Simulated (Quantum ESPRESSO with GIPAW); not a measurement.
## ZnF2: from the crystal structure to its NMR spectrum

Aim: the magnetic shielding of every site in ZnF2.

Program: Quantum ESPRESSO with GIPAW 8.0dev (patched build). Level of theory: DFT, PBEsol, plane-wave PAW (pslibrary 1.0.0 recipes), scalar-relativistic, GIPAW; a patched development version of the program. Results are calculated unless marked as measured.

## 1. The structure

Symmetry: Pbcn, No. 60, orthorhombic system. The conventional cell has a = 4.681 Å, b = 5.656 Å, c = 5.143 Å, α = 90.00°, β = 90.00°, γ = 90.00°. Nearest to Zn lie 6 F at 1.99 to 2.08 Å. Nearest to F lie 3 Zn at 1.99 to 2.08 Å. Farther neighbours and most contacts between anions are not listed.

The cell is a computed entry of the Materials Project; it need not be the form that is stable at ambient conditions.

A relaxation of the atoms beforehand (Quantum ESPRESSO with GIPAW) moved none by more than 0.003 Å.

## 2. Self-consistent run

GIPAW is a response on top of the ground state, so the wavefunctions come first. Their errors pass straight into the induced current, hence the tight threshold. No empty states are asked for: the response is solved without them. The mesh has a spacing of 0.28 Å⁻¹ at most. The PAW files were made with ld1.x from the pslibrary 1.0.0 recipes, with GIPAW reconstruction switched on (the recipe of F slightly mended, as the packaged one fails to give a sound file).

Contents of scf.in:

```
&control
  calculation = 'scf'
  prefix = 'x'
  outdir = './tmp/'
  pseudo_dir = './'
/
&system
  ibrav = 0
  nat = 12
  ntyp = 2
  ecutwfc = 55
  ecutrho = 330
  nbnd = 52
/
&electrons
  conv_thr = 1.0d-10
  mixing_beta = 0.7
  electron_maxstep = 100
/
ATOMIC_SPECIES
  Zn 65.380 Zn.pbesol-dn-kjpaw_psl.1.0.0-gipaw.UPF
  F 18.998 F.pbesol-n-kjpaw_psl.1.0.0-gipaw.UPF
CELL_PARAMETERS angstrom
  4.68134707 0.00000000 0.00000000
  0.00000000 5.65624053 0.00000000
  0.00000000 0.00000000 5.14288616
ATOMIC_POSITIONS crystal
  Zn 0.00000000 0.16262799 0.75000000
  Zn 0.50000000 0.33737201 0.25000000
  Zn 0.00000000 0.83737201 0.25000000
  Zn 0.50000000 0.66262799 0.75000000
  F 0.26851925 0.38852962 0.91941332
  F 0.76851925 0.11147038 0.08058668
  F 0.23148075 0.11147038 0.41941332
  F 0.73148075 0.38852962 0.58058668
  F 0.26851925 0.61147038 0.41941332
  F 0.76851925 0.88852962 0.58058668
  F 0.23148075 0.88852962 0.91941332
  F 0.73148075 0.61147038 0.08058668
K_POINTS automatic
  5 4 5 0 0 0
```

Launch:

```bash
mpirun -np 4 pw.x -nk 4 -in scf.in > scf.out
```

The program printed:

```text
using ibrav=0 with symmetry is DISCOURAGED, use correct ibrav instead

     bravais-lattice index     =            0
     lattice parameter (alat)  =       8.8465  a.u.
     unit-cell volume          =     918.9719 (a.u.)^3
     number of atoms/cell      =           12
     number of atomic types    =            2
     number of electrons       =       104.00
     number of Kohn-Sham states=           52
     kinetic-energy cutoff     =      55.0000  Ry
     charge density cutoff     =     330.0000  Ry
     scf convergence threshold =      1.0E-10
     mixing beta               =       0.7000
     number of iterations used =            8  plain     mixing
     Exchange-correlation= SLA-PW-PSX-PSC
                           (   1   4  10   8   0   0   0)
[...]
Zn               12.00    65.38000     Zn( 1.00)
     F                 7.00    18.99800     F ( 1.00)

      8 Sym. Ops., with inversion, found ( 6 have fractional translation)
[...]
number of k points=    27
[...]
Dense  grid:    92951 G-vectors     FFT dimensions: (  54,  64,  60)

     Smooth grid:    50567 G-vectors     FFT dimensions: (  48,  54,  48)

     Check: negative core charge=   -0.000002

     Initial potential from superposition of free atoms

     starting charge     103.9860, renormalised to     104.0000
     Starting wfcs are   68 randomized atomic wfcs

     Self-consistent Calculation

     iteration #  1     ecut=    55.00 Ry     beta= 0.70
     Davidson diagonalization with overlap
     ethr =  1.00E-02,  avg # of iterations =  2.0

     Threshold (ethr) on eigenvalues was too large:
     Diagonalizing with lowered threshold

     Davidson diagonalization with overlap
     ethr =  9.43E-04,  avg # of iterations =  1.3

     total energy              =   -1434.21000285 Ry
     estimated scf accuracy    <       0.94055861 Ry

     iteration #  2     ecut=    55.00 Ry     beta= 0.70
     Davidson diagonalization with overlap
     ethr =  9.04E-04,  avg # of iterations =  3.0

     total energy              =   -1434.49019053 Ry
     estimated scf accuracy    <       0.57470710 Ry

     iteration #  3     ecut=    55.00 Ry     beta= 0.70
[...]
total energy              =   -1434.58315866 Ry
     estimated scf accuracy    <       0.00758028 Ry

[...]
total energy              =   -1434.59165630 Ry
[...]
iteration # 13     ecut=    55.00 Ry     beta= 0.70
     Davidson diagonalization with overlap
     ethr =  3.45E-12,  avg # of iterations =  4.0

     total energy              =   -1434.59165631 Ry
     estimated scf accuracy    <          2.7E-10 Ry

     iteration # 14     ecut=    55.00 Ry     beta= 0.70
     Davidson diagonalization with overlap
     ethr =  2.57E-13,  avg # of iterations =  4.7

     End of self-consistent calculation
     [one-electron energies left out]

!    total energy              =   -1434.59165631 Ry
     total all-electron energy =    -15951.575184 Ry
     estimated scf accuracy    <          1.3E-12 Ry

     The total energy is the sum of the following terms:
     one-electron contribution =    -445.92288503 Ry
     hartree contribution      =     325.84983710 Ry
     xc contribution           =    -262.84312370 Ry
     ewald contribution        =    -593.80011209 Ry
     one-center paw contrib.   =    -457.87537258 Ry

     convergence has been achieved in  14 iterations
[...]
JOB DONE.
```

It took 2 min on 4 MPI ranks of Arm Neoverse V1, shared host; peak memory 0.91 GiB; 8.2 min of CPU time.

It converged in 14 cycles to an estimated accuracy of 1e-12 Ry, on 27 irreducible k-points.

## 3. Magnetic response

The job finds the current that a weak uniform field induces (applied as a long wave, q_gipaw) and the field that this current makes at each nucleus. On atoms with p or d valence electrons much of the paramagnetic part arises close to the nucleus, where the PAW partial waves rebuild the true states. pawproj makes the reconstruction use the PAW data sets' own projectors.

Contents of nmr.in:

```
&inputgipaw
  job = 'nmr'
  prefix = 'x'
  tmp_dir = './tmp/'
  restart_mode = 'from_scratch'
  verbosity = 'low'
  q_gipaw = 0.01
  spline_ps = .true.
  conv_threshold = 1.0d-11
  use_nmr_macroscopic_shape = .false.
  pawproj(1) = .true.
  pawproj(2) = .true.
/
```

Launch:

```bash
mpirun -np 4 gipaw.x -in nmr.in > nmr.out
```

The program printed:

```text
[banner, memory and clock lines left out]
[a note of our patched build left out]

     Parallelizing q-star over 1 images

     IMPORTANT: XC functional enforced from input :
     Exchange-correlation= PBESOL
                           (   1   4  10   8   0   0   0)
     Any further DFT definition will be discarded
     Please, verify this is what you really want

     Check: negative core charge=   -0.000002
[...]
alpha_pv=     43.3421 eV

     spline_ps is .false., expect some extrapolation errors

     q-space interpolation up to    66.00 Rydberg

     GIPAW job: nmr
     NMR macroscopic correction: no
[...]
Computing the magnetic susceptibility     isolve=0    ethr=  0.1000E-10
     Starting from scratch
     k-point #    1 of    27      pool #  1    cpu time:       1.4
[...]
End of magnetic susceptibility calculation

     f-sum rule (1st term):
           -68.1110          0.0000          0.0000
             0.0000        -68.1196          0.0000
             0.0000          0.0000        -68.1471

     f-sum rule (2nd term):
            -3.0158          0.0000          0.0000
             0.0000         -3.0077          0.0000
             0.0000          0.0000         -2.9794

     f-sum rule (should be   -71.1072):
           -71.1268          0.0000          0.0000
             0.0000        -71.1272          0.0000
             0.0000          0.0000        -71.1264

[... susceptibilities left out ...]
     Contributions to the NMR chemical shifts: -------------------------------

     Macroscopic shape contribution in ppm:                    0.00
             0.0000          0.0000          0.0000
             0.0000          0.0000          0.0000
             0.0000          0.0000          0.0000

     Core contribution in ppm:

     Atom  1  Zn  pos: (  0.000000  0.196495  0.823943)  core sigma:        2274.59
     Atom  2  Zn  pos: (  0.500000  0.407630  0.274648)  core sigma:        2274.59
     Atom  3  Zn  pos: (  0.000000  1.011755  0.274648)  core sigma:        2274.59
     Atom  4  Zn  pos: (  0.500000  0.800621  0.823943)  core sigma:        2274.59
     Atom  5  F   pos: (  0.268519  0.469441  1.010059)  core sigma:         305.83
     Atom  6  F   pos: (  0.768519  0.134684  0.088532)  core sigma:         305.83
     Atom  7  F   pos: (  0.231481  0.134684  0.460764)  core sigma:         305.83
     Atom  8  F   pos: (  0.731481  0.469441  0.637827)  core sigma:         305.83
     Atom  9  F   pos: (  0.268519  0.738809  0.460764)  core sigma:         305.83
     Atom 10  F   pos: (  0.768519  1.073566  0.637827)  core sigma:         305.83
     Atom 11  F   pos: (  0.231481  1.073566  1.010059)  core sigma:         305.83
     Atom 12  F   pos: (  0.731481  0.738809  0.088532)  core sigma:         305.83

     Bare contribution in ppm:

     Atom  1  Zn  pos: (  0.000000  0.196495  0.823943)  bare sigma:          37.54
[...]
Atom  2  Zn  pos: (  0.500000  0.407630  0.274648)  bare sigma:          37.54
[...]
Atom  3  Zn  pos: (  0.000000  1.011755  0.274648)  bare sigma:          37.54
[...]
Atom  4  Zn  pos: (  0.500000  0.800621  0.823943)  bare sigma:          37.54
[...]
Atom  5  F   pos: (  0.268519  0.469441  1.010059)  bare sigma:          95.66
[...]
Atom  6  F   pos: (  0.768519  0.134684  0.088532)  bare sigma:          95.66
[...]
Atom  7  F   pos: (  0.231481  0.134684  0.460764)  bare sigma:          95.66
[...]
Atom  8  F   pos: (  0.731481  0.469441  0.637827)  bare sigma:          95.66
[...]
Atom  9  F   pos: (  0.268519  0.738809  0.460764)  bare sigma:          95.66
[...]
Atom 10  F   pos: (  0.768519  1.073566  0.637827)  bare sigma:          95.66
[...]
Atom 11  F   pos: (  0.231481  1.073566  1.010059)  bare sigma:          95.66
[...]
Atom 12  F   pos: (  0.731481  0.738809  0.088532)  bare sigma:          95.66
[...]
Diamagnetic contribution in ppm:

     Atom  1  Zn  pos: (  0.000000  0.196495  0.823943)  dia sigma:         215.90
[...]
Atom  2  Zn  pos: (  0.500000  0.407630  0.274648)  dia sigma:         215.90
[...]
Atom  3  Zn  pos: (  0.000000  1.011755  0.274648)  dia sigma:         215.90
[...]
Atom  4  Zn  pos: (  0.500000  0.800621  0.823943)  dia sigma:         215.90
[...]
Atom  5  F   pos: (  0.268519  0.469441  1.010059)  dia sigma:          42.94
[...]
Atom  6  F   pos: (  0.768519  0.134684  0.088532)  dia sigma:          42.94
[...]
Atom  7  F   pos: (  0.231481  0.134684  0.460764)  dia sigma:          42.94
[...]
Atom  8  F   pos: (  0.731481  0.469441  0.637827)  dia sigma:          42.94
[...]
Atom  9  F   pos: (  0.268519  0.738809  0.460764)  dia sigma:          42.94
[...]
Atom 10  F   pos: (  0.768519  1.073566  0.637827)  dia sigma:          42.94
[...]
Atom 11  F   pos: (  0.231481  1.073566  1.010059)  dia sigma:          42.94
[...]
Atom 12  F   pos: (  0.731481  0.738809  0.088532)  dia sigma:          42.94
[...]
Paramagnetic contribution in ppm:

     Atom  1  Zn  pos: (  0.000000  0.196495  0.823943)  para sigma:         966.40
[...]
Atom  2  Zn  pos: (  0.500000  0.407630  0.274648)  para sigma:         966.40
[...]
Atom  3  Zn  pos: (  0.000000  1.011755  0.274648)  para sigma:         966.40
[...]
Atom  4  Zn  pos: (  0.500000  0.800621  0.823943)  para sigma:         966.40
[...]
Atom  5  F   pos: (  0.268519  0.469441  1.010059)  para sigma:         223.35
[...]
Atom  6  F   pos: (  0.768519  0.134684  0.088532)  para sigma:         223.35
[...]
Atom  7  F   pos: (  0.231481  0.134684  0.460764)  para sigma:         223.35
[...]
Atom  8  F   pos: (  0.731481  0.469441  0.637827)  para sigma:         223.35
[...]
Atom  9  F   pos: (  0.268519  0.738809  0.460764)  para sigma:         223.35
[...]
Atom 10  F   pos: (  0.768519  1.073566  0.637827)  para sigma:         223.35
[...]
Atom 11  F   pos: (  0.231481  1.073566  1.010059)  para sigma:         223.35
[...]
Atom 12  F   pos: (  0.731481  0.738809  0.088532)  para sigma:         223.35
[...]
Paramagnetic US occ-occ contribution in ppm:

     Atom  1  Zn  pos: (  0.000000  0.196495  0.823943)  para_oo sigma:          -7.64
[...]
Atom  2  Zn  pos: (  0.500000  0.407630  0.274648)  para_oo sigma:          -7.64
[...]
Atom  3  Zn  pos: (  0.000000  1.011755  0.274648)  para_oo sigma:          -7.64
[...]
Atom  4  Zn  pos: (  0.500000  0.800621  0.823943)  para_oo sigma:          -7.64
[...]
Atom  5  F   pos: (  0.268519  0.469441  1.010059)  para_oo sigma:          -2.20
[...]
Atom  6  F   pos: (  0.768519  0.134684  0.088532)  para_oo sigma:          -2.20
[...]
Atom  7  F   pos: (  0.231481  0.134684  0.460764)  para_oo sigma:          -2.20
[...]
Atom  8  F   pos: (  0.731481  0.469441  0.637827)  para_oo sigma:          -2.20
[...]
Atom  9  F   pos: (  0.268519  0.738809  0.460764)  para_oo sigma:          -2.20
[...]
Atom 10  F   pos: (  0.768519  1.073566  0.637827)  para_oo sigma:          -2.20
[...]
Atom 11  F   pos: (  0.231481  1.073566  1.010059)  para_oo sigma:          -2.20
[...]
Atom 12  F   pos: (  0.731481  0.738809  0.088532)  para_oo sigma:          -2.20
[...]
Paramagnetic US L_R Q_R contribution in ppm:

     Atom  1  Zn  pos: (  0.000000  0.196495  0.823943)  para_lq sigma:       -1685.79
[...]
Atom  2  Zn  pos: (  0.500000  0.407630  0.274648)  para_lq sigma:       -1685.79
[...]
Atom  3  Zn  pos: (  0.000000  1.011755  0.274648)  para_lq sigma:       -1685.79
[...]
Atom  4  Zn  pos: (  0.500000  0.800621  0.823943)  para_lq sigma:       -1685.79
[...]
Atom  5  F   pos: (  0.268519  0.469441  1.010059)  para_lq sigma:        -331.15
[...]
Atom  6  F   pos: (  0.768519  0.134684  0.088532)  para_lq sigma:        -331.15
[...]
Atom  7  F   pos: (  0.231481  0.134684  0.460764)  para_lq sigma:        -331.15
[...]
Atom  8  F   pos: (  0.731481  0.469441  0.637827)  para_lq sigma:        -331.15
[...]
Atom  9  F   pos: (  0.268519  0.738809  0.460764)  para_lq sigma:        -331.15
[...]
Atom 10  F   pos: (  0.768519  1.073566  0.637827)  para_lq sigma:        -331.15
[...]
Atom 11  F   pos: (  0.231481  1.073566  1.010059)  para_lq sigma:        -331.15
[...]
Atom 12  F   pos: (  0.731481  0.738809  0.088532)  para_lq sigma:        -331.15
[...]
Total NMR chemical shifts in ppm: ---------------------------------------
     (adopting the Simpson convention for anisotropy and asymmetry)-----------

     Atom  1  Zn  pos: (  0.000000  0.196495  0.823943)  Total sigma:        1800.99
          1793.4565          0.0000         14.0550
            -0.0000       1785.9324         -0.0000
            11.2084         -0.0000       1823.5939

     Zn      1    anisotropy:     40.79    eta:    0.1077
[...]
Atom  2  Zn  pos: (  0.500000  0.407630  0.274648)  Total sigma:        1800.99
[... its tensor is left out ...]
     Atom  3  Zn  pos: (  0.000000  1.011755  0.274648)  Total sigma:        1800.99
[... its tensor is left out ...]
     Atom  4  Zn  pos: (  0.500000  0.800621  0.823943)  Total sigma:        1800.99
[... its tensor is left out ...]
     Atom  5  F   pos: (  0.268519  0.469441  1.010059)  Total sigma:         334.43
           333.6990         20.8320          8.6394
            20.2539        335.4904         -5.6395
             9.5043         -5.9185        334.0968

     F       5    anisotropy:    -37.41    eta:    0.6814
[...]
Atom  6  F   pos: (  0.768519  0.134684  0.088532)  Total sigma:         334.43
[... its tensor is left out ...]
     Atom  7  F   pos: (  0.231481  0.134684  0.460764)  Total sigma:         334.43
[... its tensor is left out ...]
     Atom  8  F   pos: (  0.731481  0.469441  0.637827)  Total sigma:         334.43
[... its tensor is left out ...]
     Atom  9  F   pos: (  0.268519  0.738809  0.460764)  Total sigma:         334.43
[... its tensor is left out ...]
     Atom 10  F   pos: (  0.768519  1.073566  0.637827)  Total sigma:         334.43
[... its tensor is left out ...]
     Atom 11  F   pos: (  0.231481  1.073566  1.010059)  Total sigma:         334.43
[... its tensor is left out ...]
     Atom 12  F   pos: (  0.731481  0.738809  0.088532)  Total sigma:         334.43
[... its tensor is left out ...]
```

Elapsed: 28 min, on 4 MPI ranks; peak memory 0.46 GiB.

The f-sum rule is met to 0.020 of 71.1 (0.03 %). Converged shieldings require that this miss be small, but a small miss does not prove them.

From the symmetric part of each tensor, with principal values σ11 ≤ σ22 ≤ σ33: σ_iso is their mean, the span is σ33 − σ11 and the skew 3(σ_iso − σ22)/span. (gipaw.x prints an anisotropy in another convention.)

```tsv
site	atom no.	atoms in cell	σ_iso (ppm)	span (ppm)	skew
Zn	1	4	1801	42	0.86
F	5	8	334.4	45.9	-0.26
```

The macroscopic shape term is switched off. For a spherical sample the valence susceptibility of this run would add about 9 ppm to every site, a rough estimate, since the susceptibility converges slowly and lacks part of the PAW terms. Differences within the crystal don't depend on it, but shieldings of different compounds can't be compared to better than a few ppm without it.

In this run the largest span is that of F (site symmetry 1), with principal values 309.5, 338.4 and 355.4 ppm.

67Zn also has a quadrupolar coupling here. It is not given: on PAW files the efg job of this gipaw.x leaves out the augmentation charge of neighbouring atoms and can miss by tens of per cent.

## 4. NMR parameters by site

Spectra are read against a reference compound, and shifts rise as shieldings fall. A slope other than one corrects for the functional's tendency to overstate or understate differences of shielding.

Reference lines, from the same functional and files: 19F: δ = (90.2 − σ) / 1.263, zero at CFCl3, fitted to 13 measured values, from BaF2, BaLiF3, CdF2, InF3, K3YF6, KF, LiF, MgF2 and NaF and others, with a scatter of 7.2 ppm r.m.s. (this compound left out) (CaF2 and ScF3 fall off this line, as semilocal functionals put their cations' empty d or f shells too low, and are left out), on σ without the shape term. Kinds of site that fitted badly were split off after the misses were seen, so the scatter is that of the points kept.

Covalently bonded atoms count as neighbours within 1.18 times the sum of their radii. Otherwise a cation's neighbours lie within 1.2 times its shortest bond (1.3 for large cations, each anion's radius taken off where they differ), and an anion's are the cations that count it.

```tsv
site	atom no.	atoms in cell	surroundings	bonds (Å)	δ_iso (ppm)
Zn	1	4	ZnF6	1.99 to 2.08	-
F	5	8	bound to Zn3	1.99 to 2.08	-193.4
```

Simulated spectrum: 19F MAS at 30 kHz, 18.8 T (753.5 MHz), lines broadened by 2 ppm; rigid lattice, with dipolar and J couplings left out. Its lines over 1.5 % of the strongest:

```tsv
δ (ppm)	area
-153.6	0.02
-193.4	1.00
-233.2	0.02
```

Spinning sidebands lie 39.8 ppm apart.

## 5. What came out

- 19F shift: -193.4 ppm
- 67Zn shielding without shape term: 1801 ppm

**Reading.** 19F has one site (bound to Zn3), with isotropic shift -193.4 ppm. No sound run at another cutoff or mesh is at hand, so convergence rests on the f-sum rule and on experience with these files. This build of gipaw.x prints that it is not audited and that its numbers are no references by themselves. It also reports spline_ps as false although the input sets it; why was not traced.

[Banner, clock, file and message-heading lines were taken out of the pw.x and gipaw.x logs.]

[Logs are printed without paths, hosts, clocks, repeated set-up lines and the standing remarks that a program may print on its own settings, such as how far it seeks lower states.]

[Hosts, paths, dates, database ids (printed as entryN), source tags and the programs' standing remarks are cut or masked in the printed files.]

[Where no reference line passes its bar on scatter, no shift is given, so a measured shift of this compound may stand uncompared.]
